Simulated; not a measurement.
**Collinear magnetic orders of CuF2**

Wanted: the moments of CuF2 and the energy of each order that was tried.

Method: PBEsol with U = 4.8 eV on Cu d; plane-wave spin-polarised DFT, collinear, default PAW files, self-consistent single point.

## Step 1: The starting structure

The structure is tetragonal, space group I4/mmm (No. 139). Conventional cell: a = 3.733 Å, b = 3.733 Å, c = 11.934 Å, α = 90.00°, β = 90.00°, γ = 90.00°. Nearest to Cu lie 4 F at 1.87 Å. Nearest to F lie 2 Cu at 1.87 Å. Farther neighbours and most contacts between anions are not listed.

## Step 2: Order 1, typed as ferro +

The first start has every moment pointing the same way.

input.yaml

```yaml
crystal:
  lattice:
    - [-1.866399, 1.866399, 5.966931]
    - [1.866399, -1.866399, 5.966931]
    - [1.866399, 1.866399, -5.966931]
  atoms:
    - { symbol: Cu, position: [0.0, 0.0, 0.0], spin: 1.0 }
    - { symbol: F, position: [0.5, 0.0, 0.5] }
    - { symbol: F, position: [0.0, 0.5, 0.5] }
magnetization:
  spin_polarized: true
kpoints:
  mp_grid: { grid: [12, 12, 12] }
hamiltonian:
  xc: pbesol
  hubbard: { sites: [{ species: Cu, l: d, u_eff: 4.8 }] }
scf:
  occupations: { method: fermi_dirac, width: 0.1 }
checkpoint:
  write: ground.run
  compress: false
  write_wavefunctions: false
  write_every: 100000
```

The run is started by

```bash
> dft run input.yaml --threads 2 --pin off --max-ram 5120MiB --backend cpu --events-out ev --progress --plain --runs-dir out
```

Numbers of over 12 decimals in the logs are rounded to 6 here.

Output:

```text
basis.fft_grid_basis auto: the FFT boxes are laid along the combinations [[1, 0, 1], [0, 1, 1], [0, 0, 1]] of the cell's own vectors, 3.733, 3.733 and 6.525 Å long. The dense box has 25×25×45 points. Along the cell's own vectors, as sized, it would have 45×45×45, 3.24 times as many. Of the 16 symmetry operations that the crystal satisfies within crystal.symmetry.tolerance (time reversal apart; of a slab, those that k [...]
Cu: projections on atomic orbitals take those of the free atom [Ne] 3s2 3p6 3d10 4s1, of charge +0.00 (hamiltonian.pseudopotentials.projection_atoms); the dataset's partial waves leave at most 2.0e-6 of an orbital's norm unspanned inside its sphere
F: projections on atomic orbitals take those of the free atom [He] 2s2 2p5, of charge +0.00 (hamiltonian.pseudopotentials.projection_atoms); the dataset's partial waves leave at most 1.6e-8 of an orbital's norm unspanned inside its sphere
Engine: dft, aarch64-unknown-linux-gnu
Pseudopotentials: kind: paw
Pseudopotential: Cu, paw, valence charge 19, recommended cutoff 420 eV (normal), Cu.paw
Pseudopotential: F, paw, valence charge 7, recommended cutoff 420 eV (normal), F.paw
Functional definition: PBEsol
  exchange = pbesol_x
  correlation = pbesol_c
Crystal: 3 atoms, lattice volume = 83.142 Å³
Basis set: ecut = 420 eV, 1591 PW (Γ), FFT grids on a1+a3, a2+a3, a3
Bands: 21, of which v1, the nominal top of the filled ones, is band 17 counted from 1 (16 counted from 0)
Symmetry: 16 space group operations
Space group: I4/mmm (ITA 139), of the structure as read, at distance tolerance 4.4e-5 Å
Magnetic group: BNS 139.531 (UNI 1191), of the structure as read, at distance tolerance 4.4e-5 Å
k-points: 163 of 1728
Non-local potential: Cu, projectors of the file, l = 0: 3, l = 1: 2, l = 2: 3, l = 3: 1
Non-local potential: F, projectors of the file, l = 0: 2, l = 1: 2, l = 2: 1
PAW form: soft (Blöchl's): semilocal exchange-correlation on the pseudo side does not see the compensation charge
PAW frozen core: Cu, regenerated for the run's functional, and the local potential with it (the file was generated under x = pbe(κ = 0.804, μ = 0.219515), c = pbe(β = 0.066725))
PAW frozen core: F, regenerated for the run's functional, and the local potential with it (the file was generated under x = pbe(κ = 0.804, μ = 0.219515), c = pbe(β = 0.066725))
PAW one-centre angular grid: Cu, 590 points (default); XC on 64 Gauss nodes
PAW one-centre angular grid: F, 110 points (default); XC on 64 Gauss nodes
Initial density: superposition of atomic densities (chi_scale 0.1, normalization cell, long waves kept (reshape's long-wave potential 0.06 eV rms))
Starting moments: Σ|m| = 1 μB on 1 of 3 sites
Initial wavefunctions: pseudopotential atomic-orbital guess
Functional: x = pbesol(κ = 0.804, μ = 0.123457), c = pbesol(β = 0.046)
SCF iter   1: F=—  HF=-8191.096916 eV  |F-HF|=—  |Δ(HF+E_count)|=         —  Δρ=1.35e-1 (↑5.69e-2 ↓1.35e-1)  dr2=2.03e1  dr2_m=2.10e0  M=0.075 μB ∫|m|=0.092 μB  β_m=0.30  ethr=3.10e-3  ⟨swp⟩=5.9  Hψ=33091  notcnv=0
preconditioner: auto → none  [metal: Δε(μ)=0.051 eV  Ē_g=15.174 eV  σ=0.100 eV  W_gap=0.13  n_scr=20 (ndim 8)  ℏωp=20.4 eV  f_vac=0.550  D(μ)=2.29/eV (n_scr^D=12)  sad-step TF]
SCF iter   2: F=—  HF=-8186.753299 eV  |F-HF|=—  |Δ(HF+E_count)|=    4.34e0  Δρ=4.25e-2 (↑3.39e-2 ↓4.25e-2)  dr2=9.12e-1  dr2_m=6.81e-1  M=0.196 μB ∫|m|=0.208 μB  β_m=0.30  ethr=3.10e-3  ⟨swp⟩=3.1  Hψ=18041  notcnv=0
SCF iter   3: F=—  HF=-8186.555673 eV  |F-HF|=—  |Δ(HF+E_count)|=   1.98e-1  Δρ=2.41e-2 (↑2.34e-2 ↓2.41e-2)  dr2=2.14e-1  dr2_m=2.72e-1  M=0.240 μB ∫|m|=0.248 μB  β_m=0.30  ethr=2.76e-3  ⟨swp⟩=2.0  Hψ=13541  notcnv=0
SCF iter   4: F=—  HF=-8186.729112 eV  |F-HF|=—  |Δ(HF+E_count)|=   1.73e-1  Δρ=1.48e-2 (↑1.48e-2 ↓7.65e-3)  dr2=5.06e-2  dr2_m=7.78e-2  M=0.307 μB ∫|m|=0.313 μB  β_m=0.30  ethr=6.47e-4  ⟨swp⟩=2.4  Hψ=15646  notcnv=0
SCF iter   5: F=—  HF=-8186.841099 eV  |F-HF|=—  |Δ(HF+E_count)|=   1.12e-1  Δρ=9.98e-3 (↑9.98e-3 ↓5.36e-3)  dr2=6.30e-2  dr2_m=2.15e-2  M=0.358 μB ∫|m|=0.363 μB  β_m=1.00  ethr=1.53e-4  ⟨swp⟩=1.2  Hψ=8054  notcnv=0
SCF iter   6: F=—  HF=-8186.922720 eV  |F-HF|=—  |Δ(HF+E_count)|=   8.16e-2  Δρ=5.76e-3 (↑5.76e-3 ↓5.54e-3)  dr2=5.62e-2  dr2_m=5.67e-4  M=0.379 μB ∫|m|=0.386 μB  β_m=1.00  ethr=1.53e-4  ⟨swp⟩=2.0  Hψ=13488  notcnv=0
SCF iter   7: F=—  HF=-8186.938586 eV  |F-HF|=—  |Δ(HF+E_count)|=   1.59e-2  Δρ=6.90e-3 (↑1.82e-3 ↓6.90e-3)  dr2=2.11e-2  dr2_m=1.24e-2  M=0.449 μB ∫|m|=0.458 μB  β_m=1.00  ethr=1.53e-4  ⟨swp⟩=2.0  Hψ=12618  notcnv=0
SCF iter   8: F=—  HF=-8186.961500 eV  |F-HF|=—  |Δ(HF+E_count)|=   2.29e-2  Δρ=4.06e-3 (↑4.06e-3 ↓1.91e-3)  dr2=1.30e-2  dr2_m=2.30e-3  M=0.487 μB ∫|m|=0.496 μB  β_m=1.00  ethr=6.39e-5  ⟨swp⟩=2.1  Hψ=12397  notcnv=0
SCF iter   9: F=—  HF=-8186.981464 eV  |F-HF|=—  |Δ(HF+E_count)|=   2.00e-2  Δρ=3.61e-3 (↑3.44e-3 ↓3.61e-3)  dr2=3.42e-4  dr2_m=9.36e-3  M=0.552 μB ∫|m|=0.563 μB  β_m=1.00  ethr=3.93e-5  ⟨swp⟩=1.1  Hψ=8549  notcnv=0
SCF iter  10: F=—  HF=-8187.001235 eV  |F-HF|=—  |Δ(HF+E_count)|=   1.98e-2  Δρ=3.33e-3 (↑3.33e-3 ↓2.76e-3)  dr2=2.71e-4  dr2_m=6.95e-3  M=0.610 μB ∫|m|=0.622 μB  β_m=1.00  ethr=1.04e-6  ⟨swp⟩=2.0  Hψ=12813  notcnv=0
[...]
SCF iter  14: F=—  HF=-8187.129567 eV  |F-HF|=—  |Δ(HF+E_count)|=   4.19e-2  Δρ=1.22e-2 (↑6.79e-3 ↓1.22e-2)  dr2=1.79e-1  dr2_m=1.29e-2  M=0.884 μB ∫|m|=0.909 μB  β_m=1.00  ethr=8.20e-7  ⟨swp⟩=2.0  Hψ=13622  notcnv=0
SCF iter  15: F=—  HF=-8187.153030 eV  |F-HF|=—  |Δ(HF+E_count)|=   2.35e-2  Δρ=1.14e-2 (↑7.74e-3 ↓1.14e-2)  dr2=1.89e-1  dr2_m=6.41e-3  M=0.934 μB ∫|m|=0.962 μB  β_m=0.30  ethr=8.20e-7  ⟨swp⟩=2.1  Hψ=12786  notcnv=0
Mixer restart at iter 15: flushing history
spin-set hold released at iteration 15 (site moments' squared step at or under half its running peak, from the soft ceiling on): the magnetisation degrees of freedom join the quasi-Newton model from the next iteration; the mixer history was flushed
SCF iter  16: F=—  HF=-8187.142522 eV  |F-HF|=—  |Δ(HF+E_count)|=   1.05e-2  Δρ=3.01e-3 (↑3.01e-3 ↓2.74e-3)  dr2=6.17e-3  dr2_m=6.06e-4  M=0.911 μB ∫|m|=0.938 μB  β_m=0.33  ethr=8.20e-7  ⟨swp⟩=4.0  Hψ=20016  notcnv=0
SCF iter  17: F=—  HF=-8187.152755 eV  |F-HF|=—  |Δ(HF+E_count)|=   1.02e-2  Δρ=4.14e-3 (↑2.48e-3 ↓4.14e-3)  dr2=1.15e-2  dr2_m=3.72e-3  M=0.945 μB ∫|m|=0.975 μB  β_m=0.43  ethr=8.20e-7  ⟨swp⟩=2.6  Hψ=15558  notcnv=0
SCF iter  18: F=—  HF=-8187.171140 eV  |F-HF|=—  |Δ(HF+E_count)|=   1.84e-2  Δρ=2.09e-3 (↑1.79e-3 ↓2.09e-3)  dr2=1.80e-3  dr2_m=2.14e-3  M=0.980 μB ∫|m|=1.015 μB  β_m=0.64  ethr=8.20e-7  ⟨swp⟩=3.1  Hψ=14939  notcnv=0
SCF iter  19: F=—  HF=-8187.174369 eV  |F-HF|=—  |Δ(HF+E_count)|=   3.23e-3  Δρ=9.77e-4 (↑9.77e-4 ↓8.41e-4)  dr2=1.35e-3  dr2_m=5.34e-5  M=0.992 μB ∫|m|=1.032 μB  β_m=0.53  ethr=8.20e-7  ⟨swp⟩=2.7  Hψ=14785  notcnv=0
SCF iter  20: F=—  HF=-8187.173927 eV  |F-HF|=—  |Δ(HF+E_count)|=   4.42e-4  Δρ=1.77e-4 (↑9.57e-5 ↓1.77e-4)  dr2=5.87e-6  dr2_m=1.37e-5  M=0.991 μB ∫|m|=1.030 μB  β_m=0.76  ethr=8.20e-7  ⟨swp⟩=2.0  Hψ=13245  notcnv=0  defer=1
SCF iter  21: F=—  HF=-8187.173936 eV  |F-HF|=—  |Δ(HF+E_count)|=   9.38e-6  Δρ=5.99e-5 (↑1.30e-5 ↓5.99e-5)  dr2=1.33e-6  dr2_m=9.31e-7  M=0.991 μB ∫|m|=1.030 μB  β_m=0.88  ethr=1.78e-8  ⟨swp⟩=2.1  Hψ=10896  notcnv=0  defer=1
SCF iter  22: F=-8187.173936 eV  HF=-8187.173936 eV  |F-HF|=2.19e-9  |Δ(HF+E_count)|=   1.49e-8  Δρ=2.98e-6 (↑2.98e-6 ↓2.49e-6)  dr2=6.93e-10  dr2_m=5.37e-9  M=0.991 μB ∫|m|=1.030 μB  ethr=3.03e-10  ⟨swp⟩=1.9  Hψ=20632  notcnv=0
SCF 1 converged in 22 iterations: F = -8187.173936 eV  dr2 = 6.93e-10
  greatest PAW one-centre occupation: 1.000 electrons in one spin orbital (limit 2), on the Cu atom at site 0 (counted from 0), in its partial waves of l = 0
SCF converged after 22 iterations
Magnetization: 0.9906 μB (16.9953 up, 16.0047 down)
Absolute magnetization: 1.0142 μB (∫|ρ↑−ρ↓|, with the PAW one-centre terms)
Spin contamination: 0.0011 ħ² per cell (⟨S²⟩ above its minimum at these occupations)
Per-site moments (μB) at R_I (Å): [(0.773611, 0.769890), (0.091725, 0.769890), (0.091725, 0.769890)]
Free energy (F): -8187.173936 eV
Harris-Foulkes:  -8187.173936 eV  (|F-HF|=2.19e-9)
Internal energy: -8187.170619 eV  (E = F + TS)
E sigma→0 (E₀):  -8187.172278 eV
Entropy (-TS):   -0.003317 eV (-1.106 meV/atom)
Fermi energy:    -1.482287 eV
--- Per-component energies (eV) ---
  E_band       = -860.668881
  E_kinetic    = 704.701493
  E_local      = -10330.511318  (includes V_loc(G=0)·N_el)
  E_nonlocal   = 537.667234
  E_hartree    = 4566.380968
  E_xc         = -242.479877
  E_vxc        = -313.078920  (∫ρ·V_xc dr)
  E_hubbard    = 0.615691  (on-site DFT+U / exact-exchange correction)
  E_vhub       = -20.777834  (the Hubbard potential's part of the band-sum identity)
  E_paw        = -2009.135141  (= ΣΔE_a)
  E_vpaw       = -571.438020  (= ΣTr[D̂ρ^β])
  E_aug_tail   = 0.004159  (compensation charges beyond the density's cutoff)
  E_ewald      = -1414.704915
  E_core_change = 0.291087  (= ΣΔE_core)
  E_smearing   = -0.003317  (= −TS)
  E_closure    = 0.000000  (closes the sum)
  Σ components = -8187.173936   (vs F -8187.173936, Δ=0.00e0)
Occupation matrices written to <dir>
```

Wall time 29 s (2 threads of Arm Neoverse V1, shared host); peak memory 0.7 GiB; 56 s of CPU time.

Site moment by atom:

| atom | site moment (μB) |
| --- | --- |
| Cu1 | 0.774 |
| F2 | 0.092 |
| F3 | 0.092 |

The run ends ferromagnetic, with moments up to 0.774 μB.

## Step 3: Start 2: antiferro q=(0,1/2,0) +−

Wavevectors q are in fractions of the reciprocal vectors of the first cell as typed.

Now an order with opposed moments, at the same cutoff and smearing.

To compare like with like, the orbital state of the lowest run so far is carried over.

This order needs a doubled cell of 6 atoms.

input.yaml

```yaml
crystal:
  lattice:
    - [-1.866399, 1.866399, 5.966931]
    - [3.732798, -3.732798, 11.933862]
    - [1.866399, 1.866399, -5.966931]
  atoms:
    - { symbol: Cu, position: [0.0, 0.0, 0.0], spin: 1.0 }
    - { symbol: Cu, position: [0.0, 0.5, 0.0], spin: -1.0 }
    - { symbol: F, position: [0.5, 0.0, 0.5] }
    - { symbol: F, position: [0.5, 0.5, 0.5] }
    - { symbol: F, position: [0.0, 0.25, 0.5] }
    - { symbol: F, position: [0.0, 0.75, 0.5] }
magnetization:
  spin_polarized: true
kpoints:
  mp_grid: { grid: [12, 6, 12] }
hamiltonian:
  xc: pbesol
  hubbard:
    occupation_matrices:
      a0_more:
        matrix:
          - [0.9831, 0.0, 0.0, 0.0, 0.0]
          - [0.0, 0.9955, 0.0, 0.0, 0.0]
          - [0.0, 0.0, 0.9955, 0.0, 0.0]
          - [0.0, 0.0, 0.0, 0.9896, 0.0]
          - [0.0, 0.0, 0.0, 0.0, 0.9945]
      a0_less:
        matrix:
          - [0.9811, 0.0, 0.0, 0.0, 0.0]
          - [0.0, 0.9963, 0.0, 0.0, 0.0]
          - [0.0, 0.0, 0.9963, 0.0, 0.0]
          - [0.0, 0.0, 0.0, 0.2436, 0.0]
          - [0.0, 0.0, 0.0, 0.0, 0.995]
    sites:
      - { site: 0, l: d, u_eff: 4.8, starting_ns: [{ spin: up, occupation_matrix: a0_more }, { spin: down, occupation_matrix: a0_less }] }
      - { site: 1, l: d, u_eff: 4.8, starting_ns: [{ spin: up, occupation_matrix: a0_less }, { spin: down, occupation_matrix: a0_more }] }
scf:
  occupations: { method: fermi_dirac, width: 0.1 }
  lower_state_search: "off"
checkpoint:
  write: ground.run
  compress: false
  write_wavefunctions: false
  write_every: 100000
output:
  write_density: true
  write_potential: true
  elf: true
  volumetric_format: npy
```

Output:

```text
[...]
Crystal: 6 atoms, lattice volume = 166.284 Å³
Basis set: ecut = 420 eV, 3217 PW (Γ)
Bands: 41, of which v1, the nominal top of the filled ones, is band 33 counted from 1 (32 counted from 0)
Symmetry: 4 space group operations
[...]
k-points: 242 of 864
[...]
Starting moments: Σ|m| = 2 μB on 2 of 6 sites
Starting magnetic order: antiferromagnet; a translation exchanges its spin sublattices: spin-degenerate at every k-point
[...]
SCF iter   1: F=—  HF=-16380.108386 eV  |F-HF|=—  |Δ(HF+E_count)|=         —  Δρ=9.60e-2 (↑9.60e-2 ↓9.60e-2)  dr2=3.51e1  dr2_m=3.30e0  M=0.000 μB ∫|m|=0.475 μB  β_m=0.30  ethr=3.10e-3  ⟨swp⟩=6.1  Hψ=42372  notcnv=0  defer=71
[...]
SCF iter   2: F=—  HF=-16373.971322 eV  |F-HF|=—  |Δ(HF+E_count)|=    6.14e0  Δρ=2.67e-2 (↑2.67e-2 ↓2.67e-2)  dr2=7.35e-1  dr2_m=3.04e-1  M=0.000 μB ∫|m|=1.710 μB  β_m=1.00  ethr=3.10e-3  ⟨swp⟩=3.0  Hψ=22103  notcnv=0  defer=700
[...]
spin=Collinear: Resta preconditioning applied to the charge; magnetization (m = ρ↑ − ρ↓) channel mixes plain (no charge-response kernel on spin).
SCF iter   3: F=—  HF=-16373.834613 eV  |F-HF|=—  |Δ(HF+E_count)|=   1.37e-1  Δρ=1.47e-2 (↑1.47e-2 ↓1.47e-2)  dr2=4.09e-1  dr2_m=1.32e-3  M=0.000 μB ∫|m|=1.755 μB  β_m=1.00  ethr=1.11e-3  ⟨swp⟩=2.5  Hψ=21208  notcnv=0  defer=702
[...]
SCF iter   6: F=—  HF=-16374.459143 eV  |F-HF|=—  |Δ(HF+E_count)|=   3.37e-2  Δρ=1.11e-3 (↑1.11e-3 ↓1.11e-3)  dr2=4.18e-3  dr2_m=1.82e-4  M=0.000 μB ∫|m|=1.851 μB  β_m=0.30  ethr=5.34e-5  ⟨swp⟩=2.0  Hψ=16117  notcnv=0  defer=698
[...]
spin-set hold released at iteration 6 (site moments contracting): the magnetisation degrees of freedom join the quasi-Newton model from the next iteration; the mixer history was flushed
SCF iter   7: F=—  HF=-16374.481201 eV  |F-HF|=—  |Δ(HF+E_count)|=   2.21e-2  Δρ=1.24e-3 (↑1.24e-3 ↓1.24e-3)  dr2=6.70e-3  dr2_m=3.06e-5  M=0.000 μB ∫|m|=1.859 μB  β_m=0.65  ethr=6.34e-6  ⟨swp⟩=2.0  Hψ=18878  notcnv=0  defer=697
[...]
SCF iter  15: F=-16374.504787 eV  HF=-16374.504787 eV  |F-HF|=1.76e-9  |Δ(HF+E_count)|=   9.35e-9  Δρ=1.47e-6 (↑1.47e-6 ↓1.47e-6)  dr2=6.39e-9  dr2_m=1.07e-9  M=0.000 μB ∫|m|=1.869 μB  ethr=1.01e-10  ⟨swp⟩=1.2  Hψ=26228  notcnv=0
SCF 1 converged in 15 iterations: F = -16374.504787 eV  dr2 = 6.39e-9
[...]
WARN: The output density's exchange-correlation potential varies sharply where the density is thin. Do not read a vacuum level from v_tot or v_xc, or from such a field of the output density. On a cell that repeats whose density bears no net charge and no dipole along the vacuum's axis use v_es (v_loc + v_h of the components); under efield.dipole_correction with no amplitude use v_es + v_field, which holds any externa [...]
SCF converged after 15 iterations
Magnetization: 0.0000 μB (33.0000 up, 33.0000 down)
Absolute magnetization: 1.8372 μB (∫|ρ↑−ρ↓|, with the PAW one-centre terms)
[...]
Per-site moments (μB) at R_I (Å): [(0.737096, 0.769890), (-0.737096, 0.769890), (0.081160, 0.769890), (-0.081160, 0.769890), (-4.338067816017518e-18, 0.769890), (9.418566967420072e-18, 0.769890)]
Free energy (F): -16374.504787 eV
[...]
Internal energy: -16374.504689 eV  (E = F + TS)
E sigma→0 (E₀):  -16374.504738 eV
Entropy (-TS):   -0.000098 eV (-0.016 meV/atom)
Fermi energy:    -1.698351 eV
[...]
--- Specified on-site occupations, and those of the state reported ---
  electrons in the specified blocks: 18.3410 specified, 18.3814 found
  site 1 (l=d) ↑: largest change of an orbital's occupation 0.0304; electrons 4.2123 specified, 4.2385 found; spectral distance 0.0259
  site 0 (l=d) ↓: largest change of an orbital's occupation 0.0304; electrons 4.2123 specified, 4.2385 found; spectral distance 0.0259
[...]
--- Band table (eV; the first three rows and the last of 484) ---
  k-point 0 ↑: bands = [... 29 lower, -3.6246, -3.6102, -3.2091, -3.1851, -0.8601, 2.2252, 5.2836, 5.6656, ... 4 higher]
  k-point 1 ↑: bands = [... 29 lower, -3.6701, -3.5451, -3.2568, -3.2112, -0.7104, 2.4646, 4.8661, 5.8728, ... 4 higher]
  k-point 2 ↑: bands = [... 29 lower, -3.6375, -3.4118, -3.3792, -3.1953, -0.3535, 3.1026, 4.4149, 5.8300, ... 4 higher]
  k-point 241 ↓: bands = [... 29 lower, -3.6113, -3.5210, -3.4189, -3.3784, -0.8221, 3.7403, 3.8066, 4.7865, ... 4 higher]
Occupation matrices written to <dir>
```

Elapsed: 95 s, on 2 threads; peak memory 3.2 GiB.

Site moment by atom:

| atom | site moment (μB) |
| --- | --- |
| Cu1 | 0.737 |
| Cu2 | -0.737 |
| F3 | 0.081 |
| F4 | -0.081 |
| F5 | 0.000 |
| F6 | 0.000 |

The run ends antiferromagnetic, with moments up to 0.737 μB, 26.2 meV an atom below the first run in free energy.

## Step 4: Order 3, typed as antiferro q=(0,0,1/2) +−

The density is converged from the given moments; the state reached depends on that start.

To compare like with like, the orbital state of the lowest run so far is carried over.

This order needs a doubled cell of 6 atoms.

This run holds the same structure in another cell (b 13.049 → 6.525 Å, c 6.525 → 13.049 Å).

input.yaml

```yaml
crystal:
  lattice:
    - [-1.866399, 1.866399, 5.966931]
    - [1.866399, -1.866399, 5.966931]
    - [3.732798, 3.732798, -11.933862]
  atoms:
    - { symbol: Cu, position: [0.0, 0.0, 0.0], spin: 1.0 }
    - { symbol: Cu, position: [0.0, 0.0, 0.5], spin: -1.0 }
    - { symbol: F, position: [0.5, 0.0, 0.25] }
    - { symbol: F, position: [0.5, 0.0, 0.75] }
    - { symbol: F, position: [0.0, 0.5, 0.25] }
    - { symbol: F, position: [0.0, 0.5, 0.75] }
magnetization:
  spin_polarized: true
kpoints:
  mp_grid: { grid: [12, 12, 6] }
hamiltonian:
  xc: pbesol
  hubbard:
    occupation_matrices:
      a0_more:
        matrix:
          - [0.9829, 0.0, 0.0, 0.0009, 0.0]
          - [0.0, 0.9956, 0.0, 0.0, 0.0]
          - [0.0, 0.0, 0.9956, 0.0, 0.0]
          - [0.0009, 0.0, 0.0, 0.9835, 0.0]
          - [0.0, 0.0, 0.0, 0.0, 0.9946]
      a0_less:
        matrix:
          - [0.9809, 0.0, 0.0, 0.0115, 0.0]
          - [0.0, 0.9964, 0.0, 0.0, 0.0]
          - [0.0, 0.0, 0.9964, 0.0, 0.0]
          - [0.0115, 0.0, 0.0, 0.2696, 0.0]
          - [0.0, 0.0, 0.0, 0.0, 0.9951]
    sites:
      - { site: 0, l: d, u_eff: 4.8, starting_ns: [{ spin: up, occupation_matrix: a0_more }, { spin: down, occupation_matrix: a0_less }] }
      - { site: 1, l: d, u_eff: 4.8, starting_ns: [{ spin: up, occupation_matrix: a0_less }, { spin: down, occupation_matrix: a0_more }] }
scf:
  occupations: { method: fermi_dirac, width: 0.1 }
  lower_state_search: "off"
checkpoint:
  write: ground.run
  compress: false
  write_wavefunctions: false
  write_every: 100000
```

Output:

```text
Warning: crystal.symmetry: narrowed to the stabiliser of the occupation matrices — unitary ops 8 → 4, anti-unitary 8 → 4; lowered by the specified shells (site 0, l: d), (site 1, l: d); largest admitted image defect 4.4e-16, smallest excluded 2.3e-2 — at a splitting's scale: the group the occupation matrices' own texture admits
[...]
Crystal: 6 atoms, lattice volume = 166.284 Å³
[...]
Free energy (F): -16374.634691 eV
[...]
Internal energy: -16374.634685 eV  (E = F + TS)
E sigma→0 (E₀):  -16374.634688 eV
Entropy (-TS):   -0.000007 eV (-0.001 meV/atom)
Fermi energy:    -1.645501 eV
[...]
--- Specified on-site occupations, and those of the state reported ---
  electrons in the specified blocks: 18.3812 specified, 18.4191 found
[...]
Occupation matrices written to <dir>
[key lines of the parts left out:]
SCF converged after 14 iterations
Magnetization: 0.0000 μB (33.0000 up, 33.0000 down)
```

Elapsed: 68 s, on 2 threads; peak memory 2.2 GiB; 2.2 min of CPU time.

Site moment by atom:

| atom | site moment (μB) |
| --- | --- |
| Cu1 | 0.703 |
| Cu2 | -0.703 |
| F3 | 0.000 |
| F4 | 0.000 |
| F5 | 0.000 |
| F6 | 0.000 |

The run ends antiferromagnetic, with moments up to 0.703 μB, 47.8 meV an atom below the first run in free energy.

(Part 1 of 2 ends here.)

[Logs and program files are shortened in this print: banners, set-up blocks, solver, clock and traceback lines can be left out without a mark of their own.]

[Logs are printed without paths, hosts, clocks, repeated set-up lines and the standing remarks that a program may print on its own settings, such as how far it seeks lower states.]

[Hosts, paths, dates, database ids (printed as entryN), source tags and the programs' standing remarks are cut or masked in the printed files.]

[Where a cell is said to come from a database of computed structures, the database is the Materials Project.]
